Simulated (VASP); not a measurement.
# Levels at Γ in cubic boron nitride from an sp³ nearest-neighbour tight-binding model

How wide is the valence band of zincblende BN, and how high above its top do the first conduction levels at Γ lie? These levels help to place features in photoemission and optical spectra of a wide-gap material. They don't give the band gap itself, which is indirect in cubic BN. The model used here has one s and three p orbitals on each atom, with hopping between nearest neighbours only. Its inputs are free-atom levels, an s-s hopping taken from free electrons, and a p-p coupling carried over from carbon in the diamond structure.

| quantity | symbol | value | unit | origin |
| --- | --- | --- | --- | --- |
| bond length | d | 1.565 | Å | from the cell |
| s level of N | ε_s^a | −0.6762 | Ha | tabulated LDA level of the free atom (pymatgen's element data) |
| p level of N | ε_p^a | −0.2663 | Ha | tabulated LDA level of the free atom (pymatgen's element data) |
| s level of B | ε_s^c | −0.3447 | Ha | tabulated LDA level of the free atom (pymatgen's element data) |
| p level of B | ε_p^c | −0.1366 | Ha | tabulated LDA level of the free atom (pymatgen's element data) |
| bond length of C | d_0 | 1.544 | Å | from the cell |
| separation of the threefold conduction and valence levels at Γ in C | 2E_xx^0 | 5.590 | eV | computed [1] |

[1] Computed: VASP 6.6.1, plane waves and PAW, Kohn-Sham DFT, PBE.

Constants: ħ^2/2m_0 = 3.81 eV Å²; E_h = 27.211 eV.

Starting structures of one or more of the runs came from the Crystallography Open Database.

## A student's solution for the s-s hopping (contains a mistake)

*At Γ the two s Bloch sums couple through 4V_ss. In the empty lattice the antibonding s level lies at the energy of the ⟨111⟩ plane waves. Matching the two gives*

|V_ss| = (9π²/64) ħ²/(m d²)

*With 3.81 eV Å² for the constant and d = 1.565 Å,*

4|V_ss| = 4 × (9π²/64) × 3.81 / 1.565² = 8.636 eV

*This is the coupling to be put into the s levels.*

## The matched plane-wave level is not recovered

The formula is right, but the number put into it is not. The coefficient 9π²/64 multiplies ħ²/m, whereas 3.81 eV Å² is ħ²/2m. The hopping is therefore too small by a factor of two.

Returning to the condition that fixed the hopping would have shown this. The cube edge is a = 4 × 1.565/√3 = 3.614 Å, and the plane-wave level is

3.81 × 3 × (2π/3.614)² ≈ 35 eV

above the bottom. The student's 8|V_ss| is 8.636 + 8.636 = 17.27 eV, half of what it was made to equal.

## Symmetry at Γ and the free-electron limit

The direction cosines to the four neighbours sum to zero, so s and p decouple at Γ. The s sums on N (a) and B (c) form a two-by-two matrix with off-diagonal element 4V_ss. Each p direction forms a similar one. Every squared direction cosine is 1/3, so the p coupling is

E_xx = (4/3)V_ppσ + (8/3)V_ppπ

Each matrix has the levels: mean ± √(half difference² + coupling²).

For equal atoms the s levels are 8|V_ss| apart. In the empty lattice this is the height of the ⟨111⟩ waves, so with a = 4d/√3

8|V_ss| = (ħ²/2m) × 3(2π/a)² = (9π²/8) ħ²/(m d²)

This gives the student's formula and fixes the s-s hopping as d⁻².

The p coupling has no such support. Let X = 2πx/a, and likewise Y and Z, with N at the origin. Then sin X cos Y cos Z is p-like on N, and cos X sin Y sin Z is p-like on B. Both belong to the same ⟨111⟩ shell, so the empty lattice gives no separation between bonding and antibonding p levels. That separation comes from the crystal potential, and scaling it as d⁻² from carbon is an assumption.

## The levels reworked

The s-like levels:

4|V_ss| = 4 × (9π²/64) × 2 × 3.81 / 1.565² = 17.27 eV

δ_s = (−0.3447 + 0.6762) × 27.211 / 2 = 4.510 eV

Γ₁c − Γ₁v = 2√(4.510² + 17.27²) = 35.70 eV

The p-like levels:

E_xx = (5.590/2) × (1.544/1.565)² = 2.720 eV

δ_p = (−0.1366 + 0.2663) × 27.211 / 2 = 1.765 eV

Γ₁₅c − Γ₁₅v = 2√(1.765² + 2.720²) = 6.485 eV

The polarity of the valence top is

α_p = 1.765 / (6.485/2) = 0.54

The weight on N is the derivative of the level with respect to the N term, (1 + α_p)/2, or about three quarters.

The valence width is the bonding p level less the bonding s level. The four atomic terms contribute

(−0.2663 − 0.1366 + 0.6762 + 0.3447) × 27.211 / 2 = 8.408 eV

so that

W = 8.408 − 6.485/2 + 35.70/2 = 23.02 eV

The s-like conduction level above the valence top is

E₀ = 35.70 − 23.02 = 12.68 eV

For contrast, eight free electrons in the cell volume a³/4 = 11.80 Å³ fill a band of width

E_F = 3.81 × (3π² × 8 / 11.80)^(2/3) = 28.14 eV

| step | symbol | value | unit |
| --- | --- | --- | --- |
| four times the s-s hopping | 4∣V_ss∣ | 17.27 | eV |
| half the difference of the s levels | δ_s | 4.510 | eV |
| separation of the two s-like levels | Γ_1c - Γ_1v | 35.70 | eV |
| p-p coupling | E_xx | 2.720 | eV |
| half the difference of the p levels | δ_p | 1.765 | eV |
| separation of the two p-like levels | Γ_15c - Γ_15v | 6.485 | eV |
| valence width at Γ | W | 23.02 | eV |
| s-like conduction level above the valence top | E_0 | 12.68 | eV |
| free-electron width for eight electrons a cell | E_F | 28.14 | eV |
| polarity of the p-like valence top | α_p | 0.54 | – |

| quantity | estimate | reference | unit | estimate less reference |
| --- | --- | --- | --- | --- |
| separation of the s-like levels, against the Kohn-Sham bands | 35.70 | 30.58 (a) | eV | +5.12 (+16.7 %) |
| separation of the p-like levels | 6.485 | 8.818 (a) | eV | −2.33 (−26 %) |
| valence width, tight binding | 23.02 | 20.24 (a) | eV | +2.78 (+13.7 %) |
| valence width, free electrons | 28.14 | 20.24 (a) | eV | +7.90 (+39 %) |
| s-like conduction level | 12.68 | 10.34 (a) | eV | +2.34 |

(a) Full calculation, as in [1].

## What the misses say

The reference is a Kohn-Sham calculation with the PBE functional, not a measurement. Its conduction levels lie too low against experiment, so the excess in E₀ is an excess over PBE and not necessarily over nature.

**The s-like levels.** The model puts them 5.12 eV too far apart. The atomic terms cannot be the main cause: with δ_s = 0 the separation would still be 2 × 17.27 ≈ 35 eV, well above the computed 30.58 eV. The free-electron hopping is therefore too large for this model of BN; it would have to be roughly 15 % smaller.

A missing excited s level acts in the right direction. The ⟨111⟩ shell holds a second s-like combination, degenerate with the antibonding one in the empty lattice. The difference between the N and B potentials mixes the two and pushes the lower one down. In the full calculations these two levels are about 6 eV apart in carbon and about 14 eV apart in BN, with nearly the same mean height above the bottom, so the lower one is pushed down by about 4 eV, most of the miss.

**The p-like levels.** Here the model falls 2.33 eV short. The d⁻² law is not to blame, because the bond lengths of BN and carbon are so close that it changes E_xx by only about 3 %. Either δ_p would have to be about twice its free-atom value, or E_xx about half as large again. Charge transfer and the Madelung potential both shift the atomic terms but largely cancel, so they are not an obvious source of a doubled δ_p. The comparison does not decide between the two.

**The valence width.** The tight-binding width is 2.78 eV too large, and this hides a partial cancellation. The s separation contributes about +2.6 eV and the p separation about +1.2 eV, while the mean atomic terms take back about 1 eV. It is still much closer than the free-electron width, which ignores the lowering of filled states when a gap opens.

The model does get the order of the conduction levels right: at Γ the p-like level lies below the s-like one, as in the full calculation. Without orbital overlap, second neighbours and excited orbitals, its conduction energies remain rough estimates.

## The limiting input: the s-s hopping

For the valence width and E₀, the accuracy is limited by the effective size of V_ss in BN. The s separation changes by about 1.9 eV for each eV in 4|V_ss|; W and E₀ each take half of that. A 15 % doubt in the hopping thus means about 5 eV in the separation and 2.5 eV in each of the other two. The bond length matters less: since V_ss ∝ d⁻², an error of 1 % in d changes the hopping by only 2 %. The p-like separation doesn't depend on V_ss and is limited by δ_p and the coupling borrowed from carbon.

Wall times in the study that this comes from, which may hold more runs than are used here (VASP, SCF and bands, PBE, 2 atoms), on shared hosts:

| formula | k-mesh | cutoff | hardware | wall time |
| --- | --- | --- | --- | --- |
| BN | 6×6×6 | 450 eV | 8 MPI ranks of Intel Xeon 6975P-C (Granite Rapids) | 1.8 s |
| C | 7×7×7 | 520 eV | 4 MPI ranks of AMD EPYC 7R43 (Zen 3) | 12 s |
